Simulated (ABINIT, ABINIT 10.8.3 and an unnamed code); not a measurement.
**ZnS2 (Pa-3): one GW calculation in two programs**

At matched settings, how closely do two programs agree for ZnS2 (Pa-3)?

Main program and level: ABINIT 10.8.3 and the unnamed code; LDA and many-body steps on it, plane waves.

Most raw output is cut from this account.

## 1. The starting structure

The structure is cubic, space group Pa-3 (No. 205). Conventional cell: a = 5.945 Å, b = 5.945 Å, c = 5.945 Å, α = 90.00°, β = 90.00°, γ = 90.00°. Nearest to Zn lie 6 S at 2.52 Å. Nearest to S lie 1 S at 2.06 Å and 3 Zn at 2.52 Å. Farther neighbours and most contacts between anions are not listed.

The cell and positions are those that the Materials Project relaxed with its own functionals (PBE, PBE+U or r2SCAN), kept fixed.

## 2. Empty states on the mesh, 2×2×2 mesh, 771 bands

This step: ABINIT 10.8.3; DFT, LDA, plane waves, norm-conserving pseudopotentials.

The sums over transitions need many empty states on a uniform mesh; this step solves for them.

run.abi

```
acell 3*1.0 Angstrom
rprim 
  5.945430460000 0.000000000000 0.000000000000
  0.000000000000 5.945430460000 0.000000000000
  0.000000000000 0.000000000000 5.945430460000
ntypat 2
znucl 30 16
natom 12
typat 1 1 1 1 2 2 2 2 2 2 2 2
xred 
  0.500000000000 0.500000000000 0.000000000000
  0.500000000000 0.000000000000 0.500000000000
  0.000000000000 0.500000000000 0.500000000000
  0.000000000000 0.000000000000 0.000000000000
  0.100246390000 0.899753610000 0.399753610000
  0.899753610000 0.399753610000 0.100246390000
  0.399753610000 0.100246390000 0.899753610000
  0.600246390000 0.600246390000 0.600246390000
  0.899753610000 0.100246390000 0.600246390000
  0.100246390000 0.600246390000 0.899753610000
  0.600246390000 0.899753610000 0.100246390000
  0.399753610000 0.399753610000 0.399753610000
pp_dirpath "pseudos"
pseudos "Zn.upf, S.upf"
ecut 30
ngkpt 2 2 2
nshiftk 1
shiftk 0 0 0
kptopt 1
chksymbreak 0
iscf -2
irdden 1
istwfk *1
nband 771
nbdbuf 70
tolwfr 1e-09
nstep 60
prtvol 0
indata_prefix "in"
outdata_prefix "out"
tmpdata_prefix "tmp"
```

On the command line:

```
$ OMP_NUM_THREADS=4 mpirun -n 4 abinit run.abi > log
```

This step gave:

| Quantity | Value |
| --- | --- |
| gap | 1.640 eV |
| k of the valence top | 0, 0, 0 |
| k of the conduction bottom | 0, 0, 0 |
| least direct gap | 1.640 eV |
| k points computed | 4 |
| lowest point of the top converged band, above the valence top | 110.0333 eV |

On this mesh the gap is 1.640 eV.

The density comes from a self-consistent run that is not shown.

## 3. Screening, 2×2×2 mesh, 323 bands, screening to 176.9 eV

The RPA dielectric matrix is built and inverted for each q.

This step: RPA screening on LDA, plane waves, norm-conserving pseudopotentials.

run.abi, as its differences from that of step 2:

```diff
@@ -30,10 +30,11 @@
 chksymbreak 0
-iscf -2
-irdden 1
 istwfk *1
-nband 771
-nbdbuf 70
-tolwfr 1e-09
-nstep 60
-prtvol 0
+occopt 1
+irdwfk 1
+optdriver 3
+nband 323
+ecuteps 6.5
+inclvkb 2
+awtr 1
+symchi 1
 indata_prefix "in"
```

On the command line:

```
$ OMP_NUM_THREADS=1 mpirun -n 16 abinit run.abi > log
```

Numbers from this step:

```
ε∞ with local fields, on this mesh, along the program's q direction : 9.599
the same without local fields                                       : 10.63
plasma frequency                                                    : 28.98 eV
plane waves in the screening matrix                                 : 1141
```

Local fields lower ε∞ by 10 %. On a Γ-centred mesh this coarse the value itself is usually too large, while a short band sum pulls it down.

## 4. ABINIT, norm-conserving, Godby-Needs plasmon pole

The self-energy is evaluated for the states that the input lists, and the levels follow from it, in one-shot runs by the linearised quasiparticle equation.

This step: G0W0 on LDA, plane waves, norm-conserving pseudopotentials.

run.abi, as its differences from that of step 3:

```diff
@@ -33,8 +33,15 @@
 irdwfk 1
-optdriver 3
+optdriver 4
 nband 323
+gwcalctyp 0
+ecutsigx 30
+symsigma 1
+nkptgw 1
+kptgw 
+  0.0000000000 0.0000000000 0.0000000000
+bdgw 
+  63 66
 ecuteps 6.5
-inclvkb 2
-awtr 1
-symchi 1
+irdscr 1
+ppmodel 1
 indata_prefix "in"
```

This step gave:

```
G0W0 gap on the points computed              : 2.677 eV
starting gap on the mesh                     : 1.640 eV
k of the valence top                         : 0, 0, 0
k of the conduction bottom                   : 0, 0, 0
Z at the valence top                         : 0.783
Z at the conduction bottom                   : 0.79
least direct G0W0 gap on the computed points : 2.677 eV
```

The gap on the mesh goes from 1.64 eV to 2.68 eV, a correction of +1.04 eV.

## 5. The unnamed code, norm-conserving, Godby-Needs plasmon pole

This step: unnamed code; G0W0 on LDA, plane waves, norm-conserving pseudopotentials.

Now the one-shot GW correction: screening in the RPA, then the self-energy of the levels asked for.

input.yaml

```yaml
crystal:
  lattice:
    - [5.94543046, 0.0, 0.0]
    - [0.0, 5.94543046, 0.0]
    - [0.0, 0.0, 5.94543046]
  atoms:
    - { symbol: Zn, position: [0.5, 0.5, 0.0] }
    - { symbol: Zn, position: [0.5, 0.0, 0.5] }
    - { symbol: Zn, position: [0.0, 0.5, 0.5] }
    - { symbol: Zn, position: [0.0, 0.0, 0.0] }
    - { symbol: S, position: [0.10024639, 0.89975361, 0.39975361] }
    - { symbol: S, position: [0.89975361, 0.39975361, 0.10024639] }
    - { symbol: S, position: [0.39975361, 0.10024639, 0.89975361] }
    - { symbol: S, position: [0.60024639, 0.60024639, 0.60024639] }
    - { symbol: S, position: [0.89975361, 0.10024639, 0.60024639] }
    - { symbol: S, position: [0.10024639, 0.60024639, 0.89975361] }
    - { symbol: S, position: [0.60024639, 0.89975361, 0.10024639] }
    - { symbol: S, position: [0.39975361, 0.39975361, 0.39975361] }
kpoints:
  mp_grid: { grid: [2, 2, 2] }
hamiltonian:
  xc: lda
  pseudopotentials: { kind: nc, accuracy: standard }
scf:
  occupations: { method: fixed }
gw:
  n_empty_bands: 259
  ecut_chi: 176.87
  qp_bands: [v2, c2]
  qp_kpoints: [[0.0, 0.0, 0.0]]
  screening: { model: godby_needs }
  pair_densities: pseudo
  plasmon_pole_fit_frequency: 28.9793
basis:
  ecutwfc: 816.34
```

On the command line:

```
$ dft run input.yaml --threads 16 --pin off --max-ram 29491MiB --backend cpu --events-out ev --progress --plain --runs-dir out
```

Wall time 14 s (16 threads); peak memory 2.5 GiB; 3.3 min of CPU time.

This step gave:

* G0W0 gap on the points computed: 2.722 eV
* starting gap on the mesh: 1.636 eV
* Z at the valence top: 0.7778
* Z at the conduction bottom: 0.7844
* k of the valence top: 0, 0, 0
* k of the conduction bottom: 0, 0, 0
* gap by the linearised equation: 2.726 eV

Against G0W0 in ABINIT (2×2×2 mesh, 323 bands, screening to 176.9 eV, Godby-Needs plasmon pole), the gap moves by +0.045 eV.

## 6. The unnamed code, PAW, contour deformation

This step: G0W0 on LDA, plane waves, PAW.

input.yaml, as its differences from that of step 5:

```diff
@@ -22,3 +22,2 @@
   xc: lda
-  pseudopotentials: { kind: nc, accuracy: standard }
 scf:
@@ -30,6 +29,2 @@
   qp_kpoints: [[0.0, 0.0, 0.0]]
-  screening: { model: godby_needs }
-  pair_densities: pseudo
-  plasmon_pole_fit_frequency: 28.9793
-basis:
-  ecutwfc: 816.34
+  screening: { model: contour_deformation }
```

Run time: 17 s. Hardware: 16 threads; peak memory 1.4 GiB.

This step gave:

```
G0W0 gap on the points computed : 2.670 eV
starting gap on the mesh        : 1.635 eV
Z at the valence top            : 0.7523
Z at the conduction bottom      : 0.7559
k of the valence top            : 0, 0, 0
k of the conduction bottom      : 0, 0, 0
gap by the linearised equation  : 2.685 eV
```

Against G0W0 in ABINIT (2×2×2 mesh, 323 bands, screening to 176.9 eV, Godby-Needs plasmon pole), the gap moves by −0.007 eV.

## 7. The unnamed code, norm-conserving, contour deformation

This step: G0W0 on LDA, plane waves, norm-conserving pseudopotentials.

input.yaml, as its differences from that of step 6:

```diff
@@ -22,2 +22,3 @@
   xc: lda
+  pseudopotentials: { kind: nc, accuracy: standard }
 scf:
@@ -30 +31,4 @@
   screening: { model: contour_deformation }
+  pair_densities: pseudo
+basis:
+  ecutwfc: 816.34
```

It took 24 s on 16 threads; peak memory 2.6 GiB; 5.9 min of CPU time.

This step gave:

```
G0W0 gap on the points computed : 2.700 eV
starting gap on the mesh        : 1.636 eV
k of the valence top            : 0, 0, 0
k of the conduction bottom      : 0, 0, 0
gap by the linearised equation  : 2.709 eV
```

Against G0W0 in the unnamed code (2×2×2 mesh, 307 bands, screening to 176.87 eV, contour deformation), the gap moves by +0.030 eV.

## 8. The runs together

Times are wall times on the hardware named with each run, good to a factor of about two.

```tsv
run	mesh	bands	screening cutoff (eV)	DFT gap (eV)	gap on the mesh (eV)	direct (eV)	ε∞ used	time
ABINIT, norm-conserving, Godby-Needs plasmon pole	2×2×2	323	176.9	1.640	2.677	2.677	9.60	-
unnamed code, norm-conserving, Godby-Needs plasmon pole	2×2×2	323	176.87	1.636	2.722	-	9.62	14 s
unnamed code, PAW, contour deformation	2×2×2	307	176.87	1.635	2.670	-	9.60	17 s
unnamed code, norm-conserving, contour deformation	2×2×2	323	176.87	1.636	2.700	-	9.62	24 s
```

## 9. What came out

```json
{
  "ABINIT, norm-conserving, Godby-Needs plasmon pole": "2.677 eV",
  "unnamed code, norm-conserving, Godby-Needs plasmon pole": "2.722 eV",
  "unnamed code, PAW, contour deformation": "2.670 eV",
  "unnamed code, norm-conserving, contour deformation": "2.700 eV",
  "known limits": "not at the basis limit; coarse k mesh"
}
```

unnamed code, norm-conserving, Godby-Needs plasmon pole lies +0.045 eV from ABINIT, norm-conserving, Godby-Needs plasmon pole; the starts differ by −0.004 eV and the shifts by +0.050 eV. The unnamed code, PAW, contour deformation lies −0.007 eV from ABINIT, norm-conserving, Godby-Needs plasmon pole; the starts differ by −0.005 eV and the shifts by −0.002 eV. The unnamed code solves the quasiparticle equation for its root while ABINIT linearises it; linearised, the unnamed code gives 2.685 eV, +0.008 eV from ABINIT. The unnamed code, norm-conserving, contour deformation lies +0.023 eV from ABINIT, norm-conserving, Godby-Needs plasmon pole; the starts differ by −0.004 eV and the shifts by +0.027 eV. The unnamed code solves the quasiparticle equation for its root while ABINIT linearises it; linearised, the unnamed code gives 2.709 eV, +0.032 eV from ABINIT. Rows with PAW differ in potentials and in the treatment of core-valence exchange; only pairs with norm-conserving files and the same frequency model test the programs themselves. The unnamed code builds its density on the GW mesh itself and its time holds the whole chain; ABINIT read a density from a denser mesh. Bands and cutoff are finite, so the gap is not at the basis limit. The miss can reach some tenths of an eV and take either sign; the mesh is an error of its own. In the G0W0 runs levels were corrected at 1 k point alone, so a gap called «on the mesh» is the least over those, and an edge elsewhere would be missed. A denser mesh or path gives a starting gap of 1.26 eV: the GW mesh misses a band edge, so its gaps are not the fundamental one. The 2×2×2 mesh is coarse for this cell (its supercell is 12 Å along the shortest edge). The RPA ε∞ on it, from the LDA start, is 9.62; such meshes misread the long-range screening, most where the gap is narrow.

[Paths, hosts, dates, memory and timing lines, banners, echoed tables and standing remarks are left out of the program output.]

[Logs are printed without paths, hosts, clocks, repeated set-up lines and the standing remarks that a program may print on its own settings, such as how far it seeks lower states.]

[Runs of the session that timed out or met a known fault of the program may be left out.]

[Hosts, paths, dates, database ids (printed as entryN), source tags and the programs' standing remarks are cut or masked in the printed files.]

[G0W0 gaps are taken among the corrected bands and points alone; a level outside them can change the order at an edge.]

[Where the unnamed code stands beside ABINIT at settings called matched, ABINIT's density can come from a denser mesh and the files from another edition; pairs whose starting gaps differed by over 0.03 eV were left out, so agreement reads better than it is.]
